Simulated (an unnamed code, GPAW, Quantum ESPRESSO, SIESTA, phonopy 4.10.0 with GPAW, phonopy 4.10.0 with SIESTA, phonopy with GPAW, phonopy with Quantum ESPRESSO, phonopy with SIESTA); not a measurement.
# ZrPbO3 (Pm-3m): zone-centre modes from displaced atoms, part 2 of 2

Wanted: relaxed cell and Γ modes of ZrPbO3 (Pm-3m), from more than one program.

Quantum ESPRESSO 7.5; DFT LDA, scalar-relativistic, plane waves, PseudoDojo norm-conserving pseudopotentials (first level; the others are named where they enter).

So far, highest optical zone-centre mode (no LO-TO term) (cm⁻¹): step 5 (force constants by phonopy, Quantum ESPRESSO LDA (own cell)) 578.

## 7. Displaced cells, GPAW LDA (own cell)

Level of this step: DFT LDA, scalar-relativistic, plane waves, GPAW PAW setups (GPAW).

File forces.py:

```python
import os
import numpy as np
from ase.io import read, write
from gpaw import GPAW, PW, FermiDirac
from glob import glob
from ase.parallel import parprint, world

def calculator(label):
    return GPAW(mode=PW(650), xc='LDA', kpts={'size': (6, 6, 6), 'gamma': True}, occupations=FermiDirac(0.01),
                convergence={'forces': 1e-4, 'density': 1e-7}, maxiter=200, txt=label + '.txt')

forces = []
for name in sorted(glob('POSCAR-*')):
    atoms = read(name, format='vasp')
    atoms.calc = calculator(name.replace('POSCAR', 'disp'))
    forces.append(atoms.get_forces())
    parprint(name, 'energy', round(atoms.get_potential_energy(), 6), 'eV  largest force', round(float(abs(forces[-1]).max()), 5), 'eV/A', flush=True)
if world.rank == 0:
    np.save('forces.npy', np.array(forces))
```

File POSCAR:

```
Zr Pb O 
 1.0000000000000000
     4.0946526999999975    0.0000000000000000    0.0000000000000000
     0.0000000000000000    4.0946526999999975    0.0000000000000000
     0.0000000000000000    0.0000000000000000    4.0946526999999975
 Zr  Pb  O  
   1   1   3
Direct
  0.0000000000000000  0.0000000000000000  0.0000000000000000
  0.5000000000000000  0.5000000000000000  0.5000000000000000
  0.5000000000000000  0.0000000000000000  0.0000000000000000
  0.0000000000000000  0.0000000000000000  0.5000000000000000
  0.0000000000000000  0.5000000000000000  0.0000000000000000
```

File displace.py:

```python
import phonopy
from phonopy.interface.calculator import read_crystal_structure, write_supercells_with_displacements

cell, info = read_crystal_structure('POSCAR', interface_mode='vasp')
ph = phonopy.Phonopy(cell, supercell_matrix=[1, 1, 1], primitive_matrix='P')
ph.generate_displacements(distance=0.01)
write_supercells_with_displacements('vasp', ph.supercell, ph.supercells_with_displacements)
ph.save('phonopy_disp.yaml')
print(len(ph.supercells_with_displacements), 'displaced supercells of', len(ph.supercell), 'atoms')
```

The run is started by

```
> python displace.py
> mpirun -n 4 gpaw python forces.py
```

Log:

```text
POSCAR-001 energy -43.132974 eV  largest force 0.0933 eV/A
POSCAR-002 energy -43.133479 eV  largest force 0.0256 eV/A
POSCAR-003 energy -43.133033 eV  largest force 0.11305 eV/A
```

Worked out from the results:

```yaml
net_force_left_over_by_displaced_cell: 0, 0, 6.00e-5 eV/Å
```

The largest force components lie between 0.026 and 0.11 eV/Å. The forces are taken at 650 eV, well under the cutoff of the relaxation, so they carry a larger basis error.

## 8. From forces to phonons, GPAW LDA (own cell)

File phonons.py:

```python
import numpy as np
import phonopy

ph = phonopy.load('phonopy_disp.yaml', produce_fc=False, is_nac=False)
f = np.load('forces.npy')
ph.forces = f - f.mean(axis=1, keepdims=True)
ph.produce_force_constants()
ph.symmetrize_force_constants()
ph.run_qpoints([[0, 0, 0]])
print('THz', np.round(ph.qpoints.frequencies[0], 3))
ph.set_irreps([0, 0, 0], degeneracy_tolerance=0.05)
ph.show_irreps()
```

The run is started by

```
> python phonons.py
```

Log:

```text
THz [-4.419 -4.419 -4.419 -0.    -0.     0.     0.562  0.562  0.562  4.436
  4.436  4.436 16.648 16.648 16.648]

-------------------------------
  Irreducible representations
-------------------------------
q-point: [0. 0. 0.]
Point group: m-3m
Point group at q-point: m-3m

Original rotation matrices:

     1         2         3         4         5         6
 --------  --------  --------  --------  --------  --------
  1  0  0  -1  0  0   0 -1  0   0  1  0  -1  0  0   1  0  0
  0  1  0   0 -1  0   1  0  0  -1  0  0   0 -1  0   0  1  0
  0  0  1   0  0 -1   0  0  1   0  0 -1   0  0  1   0  0 -1

     7         8         9        10        11        12
 --------  --------  --------  --------  --------  --------
  0  1  0   0 -1  0   1  0  0  -1  0  0   0 -1  0   0  1  0
 -1  0  0   1  0  0   0 -1  0   0  1  0  -1  0  0   1  0  0
  0  0  1   0  0 -1   0  0 -1   0  0  1   0  0 -1   0  0  1

    13        14        15        16        17        18
 --------  --------  --------  --------  --------  --------
 -1  0  0   1  0  0   0  1  0   0 -1  0   0  0  1   0  0 -1
  0  1  0   0 -1  0   1  0  0  -1  0  0   1  0  0  -1  0  0
  0  0 -1   0  0  1   0  0 -1   0  0  1   0  1  0   0 -1  0

    19        20        21        22        23        24
 --------  --------  --------  --------  --------  --------
  0  0  1   0  0 -1   0  0  1   0  0 -1   0  0  1   0  0 -1
  0 -1  0   0  1  0  -1  0  0   1  0  0   0  1  0   0 -1  0
  1  0  0  -1  0  0   0 -1  0   0  1  0  -1  0  0   1  0  0

    25        26        27        28        29        30
 --------  --------  --------  --------  --------  --------
  0  0 -1   0  0  1   0  0 -1   0  0  1   0  0 -1   0  0  1
  1  0  0  -1  0  0   0 -1  0   0  1  0  -1  0  0   1  0  0
  0 -1  0   0  1  0  -1  0  0   1  0  0   0  1  0   0 -1  0

    31        32        33        34        35        36
 --------  --------  --------  --------  --------  --------
  0  0 -1   0  0  1   0  1  0   0 -1  0   1  0  0  -1  0  0
[...]
37        38        39        40        41        42
 --------  --------  --------  --------  --------  --------
[...]
43        44        45        46        47        48
 --------  --------  --------  --------  --------  --------
[...]
Transformation matrix:

 1.000  0.000  0.000
 0.000  1.000  0.000
 0.000  0.000  1.000

Rotation matrices after transformation matrix:

     E         i        C4        S4       C4^2       sgh
 --------  --------  --------  --------  --------  --------
[...]
C4        S4       C4^2       sgh       C2        sgd
 --------  --------  --------  --------  --------  --------
[...]
C4^2       sgh       C2        sgd       C3        S6
 --------  --------  --------  --------  --------  --------
[...]
C2        sgd       C3        S6        C4        S4
 --------  --------  --------  --------  --------  --------
[...]
C3        S6        C2        sgd       C3        S6
 --------  --------  --------  --------  --------  --------
[...]
C4        S4        C3        S6        C4        S4
 --------  --------  --------  --------  --------  --------
[...]
0  1  0   0 -1  0   0  0  1   0  0 -1   0  0  1   0  0 -1
  1  0  0  -1  0  0   1  0  0  -1  0  0   0 -1  0   0  1  0

    C3        S6        C2        sgd       C3        S6
 --------  --------  --------  --------  --------  --------
  0 -1  0   0  1  0  -1  0  0   1  0  0   0 -1  0   0  1  0
  0  0  1   0  0 -1   0  0  1   0  0 -1   0  0 -1   0  0  1
 -1  0  0   1  0  0   0  1  0   0 -1  0   1  0  0  -1  0  0

    C2        sgd       C3        S6        C4        S4
 --------  --------  --------  --------  --------  --------
 -1  0  0   1  0  0   0  1  0   0 -1  0   1  0  0  -1  0  0
  0  0 -1   0  0  1   0  0 -1   0  0  1   0  0 -1   0  0  1
  0 -1  0   0  1  0  -1  0  0   1  0  0   0  1  0   0 -1  0

Character table:

  1 (  -4.419): T1u
    ( 3,   0.0) ( 3, 180.0) ( 1,   0.0) ( 1, 180.0) ( 1, 180.0) ( 1,   0.0)
    ( 1,   0.0) ( 1, 180.0) ( 1, 180.0) ( 1,   0.0) ( 1, 180.0) ( 1,   0.0)
    ( 1, 180.0) ( 1,   0.0) ( 1, 180.0) ( 1,   0.0) ( 0,   0.0) ( 0,   0.0)
    ( 1, 180.0) ( 1,   0.0) ( 0,   0.0) ( 0,   0.0) ( 1,   0.0) ( 1, 180.0)
    ( 0,   0.0) ( 0,   0.0) ( 1, 180.0) ( 1,   0.0) ( 0,   0.0) ( 0,   0.0)
    ( 1,   0.0) ( 1, 180.0) ( 0,   0.0) ( 0,   0.0) ( 1,   0.0) ( 1, 180.0)
    ( 0,   0.0) ( 0,   0.0) ( 1, 180.0) ( 1,   0.0) ( 0,   0.0) ( 0,   0.0)
    ( 1, 180.0) ( 1,   0.0) ( 0,   0.0) ( 0,   0.0) ( 1,   0.0) ( 1, 180.0)

  4 (  -0.000): T1u
    ( 3,   0.0) ( 3, 180.0) ( 1,   0.0) ( 1, 180.0) ( 1, 180.0) ( 1,   0.0)
    ( 1,   0.0) ( 1, 180.0) ( 1, 180.0) ( 1,   0.0) ( 1, 180.0) ( 1,   0.0)
    ( 1, 180.0) ( 1,   0.0) ( 1, 180.0) ( 1,   0.0) ( 0,   0.0) ( 0,   0.0)
    ( 1, 180.0) ( 1,   0.0) ( 0,   0.0) ( 0,   0.0) ( 1,   0.0) ( 1, 180.0)
    ( 0,   0.0) ( 0,   0.0) ( 1, 180.0) ( 1,   0.0) ( 0,   0.0) ( 0,   0.0)
    ( 1,   0.0) ( 1, 180.0) ( 0,   0.0) ( 0,   0.0) ( 1,   0.0) ( 1, 180.0)
    ( 0,   0.0) ( 0,   0.0) ( 1, 180.0) ( 1,   0.0) ( 0,   0.0) ( 0,   0.0)
    ( 1, 180.0) ( 1,   0.0) ( 0,   0.0) ( 0,   0.0) ( 1,   0.0) ( 1, 180.0)

  7 (   0.562): T2u
[...]
10 (   4.436): T1u
[...]
13 (  16.648): T1u
    ( 3,   0.0) ( 3, 180.0) ( 1,   0.0) ( 1, 180.0) ( 1, 180.0) ( 1,   0.0)
    ( 1,   0.0) ( 1, 180.0) ( 1, 180.0) ( 1,   0.0) ( 1, 180.0) ( 1,   0.0)
    ( 1, 180.0) ( 1,   0.0) ( 1, 180.0) ( 1,   0.0) ( 0,   0.0) ( 0,   0.0)
    ( 1, 180.0) ( 1,   0.0) ( 0,   0.0) ( 0,   0.0) ( 1,   0.0) ( 1, 180.0)
    ( 0,   0.0) ( 0,   0.0) ( 1, 180.0) ( 1,   0.0) ( 0,   0.0) ( 0,   0.0)
    ( 1,   0.0) ( 1, 180.0) ( 0,   0.0) ( 0,   0.0) ( 1,   0.0) ( 1, 180.0)
    ( 0,   0.0) ( 0,   0.0) ( 1, 180.0) ( 1,   0.0) ( 0,   0.0) ( 0,   0.0)
    ( 1, 180.0) ( 1,   0.0) ( 0,   0.0) ( 0,   0.0) ( 1,   0.0) ( 1, 180.0)
```

Numbers from this step:

- highest optical zone-centre mode (no LO-TO term): 555.3 cm⁻¹
- lowest optical zone-centre mode: -147.4 cm⁻¹

No LO-TO term; unit eigenvectors of the mass-weighted matrix. Modes at Γ, with each element's share of the kinetic energy (negative means imaginary):

| mode | frequency (cm⁻¹) | symmetry | Zr % | Pb % | O % |
| --- | --- | --- | --- | --- | --- |
| 1 | -147.4 | T1u | 1 | 23 | 76 |
| 2 | -147.4 | T1u | 1 | 23 | 76 |
| 3 | -147.4 | T1u | 1 | 23 | 76 |
| 4 | 0.0 | T1u | 26 | 60 | 14 |
| 5 | 0.0 | T1u | 26 | 60 | 14 |
| 6 | 0.0 | T1u | 26 | 60 | 14 |
| 7 | 18.8 | T2u | 0 | 0 | 100 |
| 8 | 18.8 | T2u | 0 | 0 | 100 |
| 9 | 18.8 | T2u | 0 | 0 | 100 |
| 10 | 147.9 | T1u | 68 | 17 | 15 |
| 11 | 147.9 | T1u | 68 | 17 | 15 |
| 12 | 147.9 | T1u | 68 | 17 | 15 |
| 13 | 555.3 | T1u | 4 | 0 | 96 |
| 14 | 555.3 | T1u | 4 | 0 | 96 |
| 15 | 555.3 | T1u | 4 | 0 | 96 |

Displacements in mode 1 (-147.4 cm⁻¹), the largest set to 1:
```
Zr1  0.00  0.07  0.08
Pb2  0.00 -0.19 -0.22
O3   0.00  0.86  1.00
O4   0.00  0.86  0.43
O5   0.00  0.37  1.00
```

Displacements in mode 8 (18.8 cm⁻¹), the largest set to 1:
```
Zr1  0.00  0.00  0.00
Pb2  0.00  0.00  0.00
O3   0.00  0.98  1.00
O4  -0.01 -0.98  0.00
O5   0.01  0.00 -1.00
```

The highest optical mode goes from 578 cm⁻¹ in the first level to 555 cm⁻¹, in a cell 1.0 % smaller.

## 9. Side by side: Quantum ESPRESSO LDA PseudoDojo 72 (own cell) and GPAW LDA 650 (own cell)

Both runs label their modes, so like is set beside like.

Numbers from this step:

```
root-mean-square difference : 12.86 cm⁻¹
largest difference          : 22.82 cm⁻¹
```

Optical modes, paired by symmetry label. Frequencies side by side, by row:

| q (reciprocal lattice) | mode | Quantum ESPRESSO LDA PseudoDojo 72 (own cell) (cm⁻¹) | GPAW LDA 650 (own cell) (cm⁻¹) |
| --- | --- | --- | --- |
| 0 0 0 | 1 | -141.7 | -147.4 |
| 0 0 0 | 2 | -141.7 | -147.4 |
| 0 0 0 | 3 | -141.7 | -147.4 |
| 0 0 0 | 7 | 27.84 | 18.75 |
| 0 0 0 | 8 | 27.84 | 18.75 |
| 0 0 0 | 9 | 27.84 | 18.75 |
| 0 0 0 | 10 | 153.1 | 147.9 |
| 0 0 0 | 11 | 153.1 | 147.9 |
| 0 0 0 | 12 | 153.1 | 147.9 |
| 0 0 0 | 13 | 578.1 | 555.3 |
| 0 0 0 | 14 | 578.1 | 555.3 |
| 0 0 0 | 15 | 578.1 | 555.3 |

The largest difference on the solved modes is 22.8 cm⁻¹, 3.9 % of the first level's highest frequency, on a mode that goes from 578 to 555 cm⁻¹.

## 10. Forces on displaced atoms, SIESTA LDA DZP

Strictly confined atomic orbitals (DZP) keep the basis small; forces then carry an error of the basis and a ripple from the real-space grid.

This step: DFT LDA, numerical atomic orbitals (DZP), PseudoDojo norm-conserving pseudopotentials converted to PSML (SIESTA 5.4.2).

File forces.py:

```python
import os
import numpy as np
from ase.io import read, write
from ase.units import Rydberg
from ase.calculators.siesta import Siesta
from ase.calculators.siesta.parameters import Species
from glob import glob

def calculator(label):
    return Siesta(label='siesta', directory=label, command='mpirun -n 4 siesta < PREFIX.fdf > PREFIX.out', xc='PW92', basis_set='DZP',
                  energy_shift=0.01 * Rydberg, mesh_cutoff=800 * Rydberg, spin='non-polarized', pseudo_path=os.path.abspath('pseudo'), symlink_pseudos=True,
                  species=[Species(symbol=e, basis_set='DZP', pseudopotential=e + '.psml') for e in ['Zr', 'Pb', 'O']],
                  fdf_arguments={'kgrid.MonkhorstPack': ['6 0 0 0.0', '0 6 0 0.0', '0 0 6 0.0'], 'SCF.DM.Tolerance': 1e-6, 'MaxSCFIterations': 200, 'SCF.MustConverge': True,
                                 'ElectronicTemperature': '0.01 eV', 'SCF.Mixer.Weight': 0.2, 'SCF.Mixer.History': 8, 'Diag.ParallelOverK': True,
                                 'Grid.CellSampling': ['0.5 0.5 0.0', '0.5 0.0 0.5', '0.0 0.5 0.5']})

forces = []
for name in sorted(glob('POSCAR-*')):
    atoms = read(name, format='vasp')
    atoms.calc = calculator(name.replace('POSCAR', 'disp'))
    forces.append(atoms.get_forces())
    print(name, 'energy', round(atoms.get_potential_energy(), 6), 'eV  largest force', round(float(abs(forces[-1]).max()), 5), 'eV/A', flush=True)
np.save('forces.npy', np.array(forces))
```

File POSCAR:

```
Zr Pb O 
 1.0000000000000000
     4.1077344000000009    0.0000000000000000    0.0000000000000000
     0.0000000000000000    4.1077344000000009    0.0000000000000000
     0.0000000000000000    0.0000000000000000    4.1077344000000009
 Zr  Pb  O  
   1   1   3
Direct
  0.0000000000000000  0.0000000000000000  0.0000000000000000
  0.5000000000000000  0.5000000000000000  0.5000000000000000
  0.5000000000000000  0.0000000000000000  0.0000000000000000
  0.0000000000000000  0.0000000000000000  0.5000000000000000
  0.0000000000000000  0.5000000000000000  0.0000000000000000
```

displace.py is that of step 7.

The run is started by

```
> python displace.py
> python forces.py
```

Log:

```text
POSCAR-001 energy -4641.827377 eV  largest force 0.12434 eV/A
POSCAR-002 energy -4641.827997 eV  largest force 0.0244 eV/A
POSCAR-003 energy -4641.827456 eV  largest force 0.14401 eV/A
```

Numbers from this step:

```yaml
net_force_left_over_by_displaced_cell: 4.40e-4, 7.70e-4, 3.10e-4 eV/Å
```

The largest force components lie between 0.024 and 0.14 eV/Å.

## 11. From forces to phonons, SIESTA LDA DZP

phonons.py is that of step 8.

The run is started by

```
> python phonons.py
```

Log:

```text
THz [-4.696 -4.696 -4.696 -2.805 -2.805 -2.805 -0.     0.     0.     4.01
  4.01   4.01  18.687 18.687 18.687]

-------------------------------
  Irreducible representations
-------------------------------
q-point: [0. 0. 0.]
Point group: m-3m
Point group at q-point: m-3m

Original rotation matrices:

     1         2         3         4         5         6
 --------  --------  --------  --------  --------  --------
  1  0  0  -1  0  0   0 -1  0   0  1  0  -1  0  0   1  0  0
  0  1  0   0 -1  0   1  0  0  -1  0  0   0 -1  0   0  1  0
  0  0  1   0  0 -1   0  0  1   0  0 -1   0  0  1   0  0 -1

     7         8         9        10        11        12
 --------  --------  --------  --------  --------  --------
[...]
13        14        15        16        17        18
 --------  --------  --------  --------  --------  --------
[...]
37        38        39        40        41        42
[...]
43        44        45        46        47        48
[...]
Transformation matrix:

 1.000  0.000  0.000
 0.000  1.000  0.000
[...]
C2        sgd       C3        S6        C4        S4
[...]
C3        S6        C2        sgd       C3        S6
[...]
C4        S4        C3        S6        C4        S4
[...]
C3        S6        C2        sgd       C3        S6
 --------  --------  --------  --------  --------  --------
[...]
C2        sgd       C3        S6        C4        S4
 --------  --------  --------  --------  --------  --------
[...]
0  0 -1   0  0  1   0  0 -1   0  0  1   0  0 -1   0  0  1
  0 -1  0   0  1  0  -1  0  0   1  0  0   0  1  0   0 -1  0

Character table:

  1 (  -4.696): T1u
    ( 3,   0.0) ( 3, 180.0) ( 1,   0.0) ( 1, 180.0) ( 1, 180.0) ( 1,   0.0)
    ( 1,   0.0) ( 1, 180.0) ( 1, 180.0) ( 1,   0.0) ( 1, 180.0) ( 1,   0.0)
    ( 1, 180.0) ( 1,   0.0) ( 1, 180.0) ( 1,   0.0) ( 0,   0.0) ( 0,   0.0)
[...]
4 (  -2.805): T2u
[...]
7 (  -0.000): T1u
[...]
10 (   4.010): T1u
[...]
13 (  18.687): T1u
[...]
( 0,   0.0) ( 0,   0.0) ( 1, 180.0) ( 1,   0.0) ( 0,   0.0) ( 0,   0.0)
    ( 1, 180.0) ( 1,   0.0) ( 0,   0.0) ( 0,   0.0) ( 1,   0.0) ( 1, 180.0)
```

Worked out from the results:

```yaml
highest_optical_zone_centre_mode_no_lo_to_term: 623.3 cm⁻¹
lowest_optical_zone_centre_mode: -156.6 cm⁻¹
```

No LO-TO term; unit eigenvectors of the mass-weighted matrix. The modes at Γ (shares of kinetic energy by element, %) (negative means imaginary):

| mode | frequency (cm⁻¹) | symmetry | Zr % | Pb % | O % |
| --- | --- | --- | --- | --- | --- |
| 1 | -156.6 | T1u | 0 | 19 | 81 |
| 2 | -156.6 | T1u | 0 | 19 | 81 |
| 3 | -156.6 | T1u | 0 | 19 | 81 |
| 4 | -93.5 | T2u | 0 | 0 | 100 |
| 5 | -93.5 | T2u | 0 | 0 | 100 |
| 6 | -93.5 | T2u | 0 | 0 | 100 |
| 7 | 0.0 | T1u | 26 | 60 | 14 |
| 8 | 0.0 | T1u | 26 | 60 | 14 |
| 9 | 0.0 | T1u | 26 | 60 | 14 |
| 10 | 133.7 | T1u | 67 | 21 | 12 |
| 11 | 133.7 | T1u | 67 | 21 | 12 |
| 12 | 133.7 | T1u | 67 | 21 | 12 |
| 13 | 623.3 | T1u | 6 | 0 | 94 |
| 14 | 623.3 | T1u | 6 | 0 | 94 |
| 15 | 623.3 | T1u | 6 | 0 | 94 |

The highest optical mode goes from 578 cm⁻¹ in the first level to 623 cm⁻¹ in the same cell.

## 12. The two compared: Quantum ESPRESSO LDA PseudoDojo 72 (own cell) and SIESTA LDA DZP

Numbers from this step:

| Item | Value |
| --- | --- |
| root-mean-square difference | 65.9 cm⁻¹ |
| largest difference | 121.4 cm⁻¹ |

Optical modes, paired by symmetry label. Frequencies side by side, by row:

```
q (reciprocal lattice)  mode  Quantum ESPRESSO LDA PseudoDojo 72 (own cell) (cm⁻¹)  SIESTA LDA DZP (cm⁻¹)
                 0 0 0     1                                                -141.7                 -156.6
                 0 0 0     2                                                -141.7                 -156.6
                 0 0 0     3                                                -141.7                 -156.6
                 0 0 0     7                                                 27.84                 -93.55
                 0 0 0     8                                                 27.84                 -93.55
                 0 0 0     9                                                 27.84                 -93.55
                 0 0 0    10                                                 153.1                  133.7
                 0 0 0    11                                                 153.1                  133.7
                 0 0 0    12                                                 153.1                  133.7
                 0 0 0    13                                                 578.1                  623.3
                 0 0 0    14                                                 578.1                  623.3
                 0 0 0    15                                                 578.1                  623.3
```

The largest difference on the solved modes is 121.4 cm⁻¹, 21 % of the first level's highest frequency, on a mode that goes from 28 to 94i cm⁻¹.

## 13. All levels side by side

Results are set side by side.

Optical modes at the zone centre, no LO-TO term. Levels:

```csv
level,volume (Å³/atom),highest (cm⁻¹),median (cm⁻¹),lowest optical (cm⁻¹),imaginary modes
Quantum ESPRESSO LDA PseudoDojo 72 (own cell),13.86,578.1,90.5,-141.7,3
GPAW LDA 650 (own cell),13.73,555.3,83.3,-147.4,3
SIESTA LDA DZP,13.86,623.3,20.1,-156.6,6
```

The highest mode spans 555.3 to 623.3 cm⁻¹ over the rows.

## 14. Results

```
space group after relaxation                                                   : Pm-3m
highest and lowest optical mode, Quantum ESPRESSO LDA PseudoDojo 72 (own cell) : 578 and -142 cm⁻¹
highest and lowest optical mode, GPAW LDA 650 (own cell)                       : 555 and -147 cm⁻¹
highest and lowest optical mode, SIESTA LDA DZP                                : 623 and -157 cm⁻¹
highest optical zone-centre mode (no LO-TO term) (first level)                 : 578.1 cm⁻¹
```

In words: With Quantum ESPRESSO LDA the optical modes of ZrPbO3 at the zone centre run from 142i to 578 cm⁻¹, so the structure is a saddle point at this level. Without the LO-TO term the highest polar mode is the transverse one. In the first level's cell, SIESTA LDA DZP misses Quantum ESPRESSO LDA PseudoDojo 72 by 11 % of its highest frequency (root mean square). Each in its own relaxed cell, GPAW LDA 650 misses Quantum ESPRESSO LDA PseudoDojo 72 by 2.2 % of its highest frequency (root mean square). GPAW LDA 650 (own cell) and SIESTA LDA DZP stand 11 % apart by the same measure. Imaginary modes count as negative numbers here; near zero a small change of the force constants moves a frequency far, so these shares overstate differences in soft modes and another measure could rank the levels otherwise. Every level has imaginary modes at the zone centre, so this structure is a saddle point. No LO-TO term was added to the displaced-cell results, so polar modes near Γ lack their splitting. These are harmonic frequencies at zero temperature: anharmonic shifts and linewidths and thermal expansion are left out. Spin-orbit coupling is left out, which can matter for the heavy elements here. The unnamed code's run uses PAW files made for PBE under another functional. The structure comes from a database and need not be the phase that is stable at ambient conditions.

[Host names and launcher messages were left out of these logs when they were recorded.]

[Logs are printed without paths, hosts, clocks, repeated set-up lines and the standing remarks that a program may print on its own settings, such as how far it seeks lower states.]

[Hosts, paths, dates, database ids (printed as entryN), source tags and the programs' standing remarks are cut or masked in the printed files.]
